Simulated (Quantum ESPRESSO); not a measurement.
# CaS (Oldhamite): interpolated phonons against the q mesh

Aim: what coarser q meshes make of the phonon bands of CaS (Oldhamite).

Method: DFT LDA, scalar-relativistic, plane waves, PseudoDojo stringent norm-conserving pseudopotentials, in Quantum ESPRESSO 7.5.

The database entry behind the starting cell differs from later determinations by our own check (0.1 to 0.3 % short, probably kX units), so it need not match the best structure at ambient conditions.

### 1. Starting point

Symmetry: Fm-3m, No. 225, cubic system. Conventional cell: a = 5.686 Å, b = 5.686 Å, c = 5.686 Å, α = 90.00°, β = 90.00°, γ = 90.00°. Ca has 6 S at 2.84 Å nearest. Nearest to S lie 6 Ca at 2.84 Å. Farther neighbours and most contacts between anions are not listed.

### 2. A probe with smearing

Before anything dear is run, a loose run with smearing shows whether this is a metal and how far the cell is from rest.

File probe.in:

```
&CONTROL
  calculation = 'scf'
  prefix      = 'x'
  outdir      = './tmp'
  pseudo_dir  = './pseudo'
  tprnfor     = .true.
  tstress     = .true.
  verbosity   = 'high'
/
&SYSTEM
  ibrav       = 0
  nat         = 2
  ntyp        = 2
  ecutwfc     = 72.0
  occupations = 'smearing'
  smearing    = 'gaussian'
  degauss     = 0.01
/
&ELECTRONS
  conv_thr         = 1.0d-07
  mixing_beta      = 0.7
  electron_maxstep = 100
/
ATOMIC_SPECIES
 Ca     40.0780  Ca.upf
 S      32.0600  S.upf
CELL_PARAMETERS angstrom
    -2.843000000    0.000000000    2.843000000
     0.000000000    2.843000000    2.843000000
    -2.843000000    2.843000000    0.000000000
ATOMIC_POSITIONS crystal
 Ca     0.000000000   0.000000000   0.000000000
 S      0.500000000   0.500000000   0.500000000
K_POINTS automatic
 6 6 6 0 0 0
```

On the command line:

```
OMP_NUM_THREADS=1 mpirun -n 4 pw.x -nk 4 -in probe.in > probe.out
```

What it wrote:

```text
[banners, grids, parts of the stress and lines that vanish by symmetry left out]
Program PWSCF v.7.5
     Message from routine setup:
     using ibrav=0 with symmetry is DISCOURAGED, use correct ibrav instead
[...]
kinetic-energy cutoff     =      72.0000  Ry
     charge density cutoff     =     288.0000  Ry
     scf convergence threshold =      1.0E-07
[...]
Exchange-correlation= SLA  PW   NOGX NOGC
                           (   1   4   0   0   0   0   0)
[...]
48 Sym. Ops., with inversion, found
[...]
(     0          1          0      )
                  (     0          0          1      )
[...]
(  0.0000000  1.0000000  0.0000000 )
                  ( -0.0000000 -0.0000000  1.0000000 )
[...]
(     1          0         -1      )
                  (     0          0         -1      )
[...]
( -0.0000000 -1.0000000 -0.0000000 )
[...]
(     0          1         -1      )
                  (     0          1          0      )
[...]
( -1.0000000  0.0000000  0.0000000 )
                  (  0.0000000  1.0000000 -0.0000000 )
[...]
number of k points=    16  Gaussian smearing, width (Ry)=  0.0100
[...]
End of self-consistent calculation
[...]
the Fermi energy is     7.0862 ev
!    total energy              =     -99.79719379 Ry
[...]
convergence has been achieved in   5 iterations
[...]
atom    1 type  1   force =    -0.00000000   -0.00000000   -0.00000000
     atom    2 type  2   force =    -0.00000000    0.00000000   -0.00000000
[...]
Total force =     0.000000     Total SCF correction =     0.000000
[...]
total   stress  (Ry/bohr**3)                   (kbar)     P=      -38.68
[...]
XML data file, charge density, pseudopotentials, collected wavefunctions

   JOB DONE.
```

It took 2.2 s on 4 MPI ranks of AMD EPYC 9R45, shared host; 7.9 s of CPU time.

Numbers from this step:

* volume per atom: 22.98 Å³
* pressure: -3.868 GPa
* gap on the k-mesh: 2.139 eV

A gap of 2.1 eV opens on this mesh, so the crystal is taken as an insulator; the start stands at -3.9 GPa.

### 3. Relaxing the cell and atoms

Frequencies change by per cents with a per cent of volume, so the structure is first brought to rest at this level of theory.

File relax.in:

```
&CONTROL
  calculation   = 'vc-relax'
  prefix        = 'x'
  outdir        = './tmp'
  pseudo_dir    = './pseudo'
  tprnfor       = .true.
  tstress       = .true.
  forc_conv_thr = 2.0d-05
  etot_conv_thr = 1.0d-07
  nstep         = 40
/
&SYSTEM
  ibrav       = 0
  nat         = 2
  ntyp        = 2
  ecutwfc     = 72.0
  occupations = 'fixed'
  nbnd        = 10
/
&ELECTRONS
  conv_thr         = 1.0d-11
  mixing_beta      = 0.7
  electron_maxstep = 100
/
&IONS
/
&CELL
  press_conv_thr = 0.1
/
ATOMIC_SPECIES
 Ca     40.0780  Ca.upf
 S      32.0600  S.upf
CELL_PARAMETERS angstrom
    -2.843000000    0.000000000    2.843000000
     0.000000000    2.843000000    2.843000000
    -2.843000000    2.843000000    0.000000000
ATOMIC_POSITIONS crystal
 Ca     0.000000000   0.000000000   0.000000000
 S      0.500000000   0.500000000   0.500000000
K_POINTS automatic
 8 8 8 0 0 0
```

On the command line:

```
OMP_NUM_THREADS=1 mpirun -n 4 pw.x -nk 4 -in relax.in > relax.out
```

What it wrote:

```text
[banners, grids, parts of the stress and lines that vanish by symmetry left out]
[banner, memory and clock lines left out]
Program PWSCF v.7.5

[...]
kinetic-energy cutoff     =      72.0000  Ry
     charge density cutoff     =     288.0000  Ry
     scf convergence threshold =      1.0E-11
[...]
energy convergence thresh.=      1.0E-07
     force convergence thresh. =      2.0E-05
     press convergence thresh. =      1.0E-01
     Exchange-correlation= SLA  PW   NOGX NOGC
                           (   1   4   0   0   0   0   0)
[...]
48 Sym. Ops., with inversion, found
[...]
number of k points=    29
[...]
End of self-consistent calculation
[...]
highest occupied, lowest unoccupied level (ev):     5.8594    8.0013
!    total energy              =     -99.79724137 Ry
[...]
convergence has been achieved in  11 iterations
[...]
atom    1 type  1   force =    -0.00000000   -0.00000000   -0.00000000
     atom    2 type  2   force =    -0.00000000   -0.00000000   -0.00000000
     Total force =     0.000000     Total SCF correction =     0.000000
[...]
total   stress  (Ry/bohr**3)                   (kbar)     P=      -38.94
[...]
number of bfgs steps    =   0
[...]
CELL_PARAMETERS (angstrom)
[...]
ATOMIC_POSITIONS (crystal)
Ca               0.0000000000       -0.0000000000        0.0000000000
S                0.5000000000        0.5000000000        0.5000000000
[...]
New effective cutoffs (rho, wfc):  291.07   72.96
[...]
End of self-consistent calculation
[...]
highest occupied, lowest unoccupied level (ev):     6.0706    8.1648
!    total energy              =     -99.79864432 Ry
[...]
convergence has been achieved in   7 iterations
[...]
atom    1 type  1   force =    -0.00000000   -0.00000000    0.00000000
     atom    2 type  2   force =     0.00000000    0.00000000    0.00000000
     Total force =     0.000000     Total SCF correction =     0.000000
[...]
total   stress  (Ry/bohr**3)                   (kbar)     P=      -28.35
[...]
number of bfgs steps    =   1
[...]
CELL_PARAMETERS (angstrom)
[...]
ATOMIC_POSITIONS (crystal)
Ca               0.0000000000       -0.0000000000       -0.0000000000
S                0.5000000000        0.5000000000        0.5000000000
[...]
New effective cutoffs (rho, wfc):  296.97   74.44
[...]
End of self-consistent calculation
[...]
highest occupied, lowest unoccupied level (ev):     6.3991    8.4160
!    total energy              =     -99.79984928 Ry
[...]
convergence has been achieved in  10 iterations
[...]
atom    1 type  1   force =     0.00000000    0.00000000   -0.00000000
     atom    2 type  2   force =    -0.00000000   -0.00000000    0.00000000
     Total force =     0.000000     Total SCF correction =     0.000000
[...]
total   stress  (Ry/bohr**3)                   (kbar)     P=      -10.47
[...]
number of bfgs steps    =   2
[...]
CELL_PARAMETERS (angstrom)
[...]
ATOMIC_POSITIONS (crystal)
[...]
New effective cutoffs (rho, wfc):  300.40   75.30
[...]
End of self-consistent calculation
[...]
highest occupied, lowest unoccupied level (ev):     6.5919    8.5617
!    total energy              =     -99.80001714 Ry
[...]
convergence has been achieved in  11 iterations
[...]
atom    1 type  1   force =     0.00000000   -0.00000000    0.00000000
     atom    2 type  2   force =    -0.00000000    0.00000000   -0.00000000
     Total force =     0.000000     Total SCF correction =     0.000000
[...]
total   stress  (Ry/bohr**3)                   (kbar)     P=        0.83
[...]
number of bfgs steps    =   3
[...]
CELL_PARAMETERS (angstrom)
[...]
ATOMIC_POSITIONS (crystal)
[...]
New effective cutoffs (rho, wfc):  300.15   75.24
[...]
End of self-consistent calculation
[...]
highest occupied, lowest unoccupied level (ev):     6.5778    8.5510
!    total energy              =     -99.80001813 Ry
[...]
convergence has been achieved in   8 iterations
[...]
atom    1 type  1   force =     0.00000000    0.00000000    0.00000000
     atom    2 type  2   force =     0.00000000    0.00000000    0.00000000
     Total force =     0.000000     Total SCF correction =     0.000000
[...]
total   stress  (Ry/bohr**3)                   (kbar)     P=       -0.02
[...]
number of bfgs steps    =   4
[...]
small trust_radius: resetting bfgs history
[...]
CELL_PARAMETERS (angstrom)
[...]
ATOMIC_POSITIONS (crystal)
[...]
New effective cutoffs (rho, wfc):  300.15   75.24
[...]
End of self-consistent calculation
[...]
highest occupied, lowest unoccupied level (ev):     6.5779    8.5511
!    total energy              =     -99.80001813 Ry
[...]
convergence has been achieved in   3 iterations
[...]
atom    1 type  1   force =     0.00000000    0.00000000   -0.00000000
     atom    2 type  2   force =    -0.00000000   -0.00000000    0.00000000
     Total force =     0.000000     Total SCF correction =     0.000000
[...]
total   stress  (Ry/bohr**3)                   (kbar)     P=       -0.01
[...]
bfgs converged in   6 scf cycles and   5 bfgs steps
[...]
End of BFGS Geometry Optimization
     Final enthalpy           =     -99.8000181331 Ry
     File ./tmp/x.bfgs deleted, as requested
[...]
CELL_PARAMETERS (angstrom)
[...]
ATOMIC_POSITIONS (crystal)
Ca               0.0000000000       -0.0000000000       -0.0000000000
S                0.5000000000        0.5000000000        0.5000000000
[...]
Final scf calculation at the relaxed structure.
[...]
kinetic-energy cutoff     =      72.0000  Ry
     charge density cutoff     =     288.0000  Ry
     scf convergence threshold =      1.0E-13
[...]
press convergence thresh. =      1.0E-01
     Exchange-correlation= SLA  PW   NOGX NOGC
                           (   1   4   0   0   0   0   0)
[...]
48 Sym. Ops., with inversion, found
[...]
number of k points=    29
[...]
c_bands:  2 eigenvalues not converged
     c_bands:  1 eigenvalues not converged
     c_bands:  2 eigenvalues not converged
     c_bands:  1 eigenvalues not converged
     c_bands:  1 eigenvalues not converged
     c_bands:  2 eigenvalues not converged
     c_bands:  2 eigenvalues not converged
[...]
End of self-consistent calculation
[...]
highest occupied, lowest unoccupied level (ev):     6.5779    8.5511
!    total energy              =     -99.80001574 Ry
[...]
convergence has been achieved in  12 iterations
[...]
atom    1 type  1   force =    -0.00000000   -0.00000000    0.00000000
     atom    2 type  2   force =     0.00000000    0.00000000   -0.00000000
     Total force =     0.000000     Total SCF correction =     0.000000
[...]
total   stress  (Ry/bohr**3)                   (kbar)     P=       -0.04
[...]
XML data file, charge density, pseudopotentials, collected wavefunctions
```

Wall time 19 s (4 MPI ranks).

Step by step:

| step | energy less that of the first step (eV) | largest force (eV/Å) | pressure (GPa) | volume (Å³) |
| --- | --- | --- | --- | --- |
| 1 | 0.0000 | 0.0000 | -3.89 | 45.96 |
| 2 | -0.0191 | 0.0000 | -2.83 | 45.05 |
| 3 | -0.0355 | 0.0000 | -1.05 | 43.71 |
| 4 | -0.0378 | 0.0000 | 0.08 | 42.97 |
| 5 | -0.0378 | 0.0000 | 0.00 | 43.02 |
| 6 | -0.0378 | 0.0000 | 0.00 | 43.02 |
| 7 | -0.0377 | 0.0000 | 0.00 | 43.02 |

| conventional cell, symmetrised | before | after | change |
| --- | --- | --- | --- |
| a (Å) | 5.686 | 5.562 | -2.2 % |
| b (Å) | 5.686 | 5.562 | -2.2 % |
| c (Å) | 5.686 | 5.562 | -2.2 % |
| volume (Å³/atom) | 22.98 | 21.51 | -6.4 % |

The relaxed structure:

```
CELL_PARAMETERS angstrom
-2.78111 0.00000 2.78111
0.00000 2.78111 2.78111
-2.78111 2.78111 0.00000
ATOMIC_POSITIONS crystal
Ca 0.00000 0.00000 0.00000
S 0.50000 0.50000 0.50000
```

The last row of the table of steps is pw.x's closing run on a basis chosen anew for the final cell, so its energy can jump.

Numbers from this step:

```
volume per atom   : 21.51 Å³
pressure          : -0.004 GPa
gap on the k-mesh : 1.973 eV
```

The volume changes by -6.4 % from the cell with which this run began.

### 4. Ground state

Perturbation theory inherits every error of the wavefunctions, so the threshold is set near the limit of the arithmetic. With a gap, occupations are fixed, which also allows the response to an electric field.

File scf.in:

```
&CONTROL
  calculation = 'scf'
  prefix      = 'x'
  outdir      = './tmp'
  pseudo_dir  = './pseudo'
  tprnfor     = .true.
  tstress     = .true.
/
&SYSTEM
  ibrav       = 0
  nat         = 2
  ntyp        = 2
  ecutwfc     = 72.0
  occupations = 'fixed'
  nbnd        = 10
/
&ELECTRONS
  conv_thr         = 1.0d-12
  mixing_beta      = 0.7
  electron_maxstep = 100
/
ATOMIC_SPECIES
 Ca     40.0780  Ca.upf
 S      32.0600  S.upf
CELL_PARAMETERS angstrom
    -2.781110266    0.000000000    2.781110266
     0.000000000    2.781110266    2.781110266
    -2.781110266    2.781110266    0.000000000
ATOMIC_POSITIONS crystal
 Ca     0.000000000   0.000000000   0.000000000
 S      0.500000000   0.500000000   0.500000000
K_POINTS automatic
 8 8 8 0 0 0
```

On the command line:

```
OMP_NUM_THREADS=1 mpirun -n 4 pw.x -nk 4 -in scf.in > scf.out
```

What it wrote:

```text
[banners, grids, parts of the stress and lines that vanish by symmetry left out]
[banner, memory and clock lines left out]
Program PWSCF v.7.5

[...]
kinetic-energy cutoff     =      72.0000  Ry
     charge density cutoff     =     288.0000  Ry
     scf convergence threshold =      1.0E-12
[...]
Exchange-correlation= SLA  PW   NOGX NOGC
                           (   1   4   0   0   0   0   0)
[...]
48 Sym. Ops., with inversion, found
[...]
number of k points=    29
[...]
c_bands:  1 eigenvalues not converged
[...]
End of self-consistent calculation
[...]
highest occupied, lowest unoccupied level (ev):     6.5779    8.5511
!    total energy              =     -99.80001574 Ry
[...]
convergence has been achieved in  13 iterations
[...]
atom    1 type  1   force =    -0.00000000   -0.00000000   -0.00000000
     atom    2 type  2   force =    -0.00000000   -0.00000000   -0.00000000
     Total force =     0.000000     Total SCF correction =     0.000000
[...]
total   stress  (Ry/bohr**3)                   (kbar)     P=       -0.04
[...]
XML data file, charge density, pseudopotentials, collected wavefunctions
```

Elapsed: 4.7 s, on 4 MPI ranks.

The cell stands at -0.004 GPa, close enough for phonons.

(Continued in part 2 of 4.)

[Host names and launcher messages were left out of these logs when they were recorded.]

[Logs are printed without paths, hosts, clocks, repeated set-up lines and the standing remarks that a program may print on its own settings, such as how far it seeks lower states.]

[Hosts, paths, dates, database ids (printed as entryN), source tags and the programs' standing remarks are cut or masked in the printed files.]
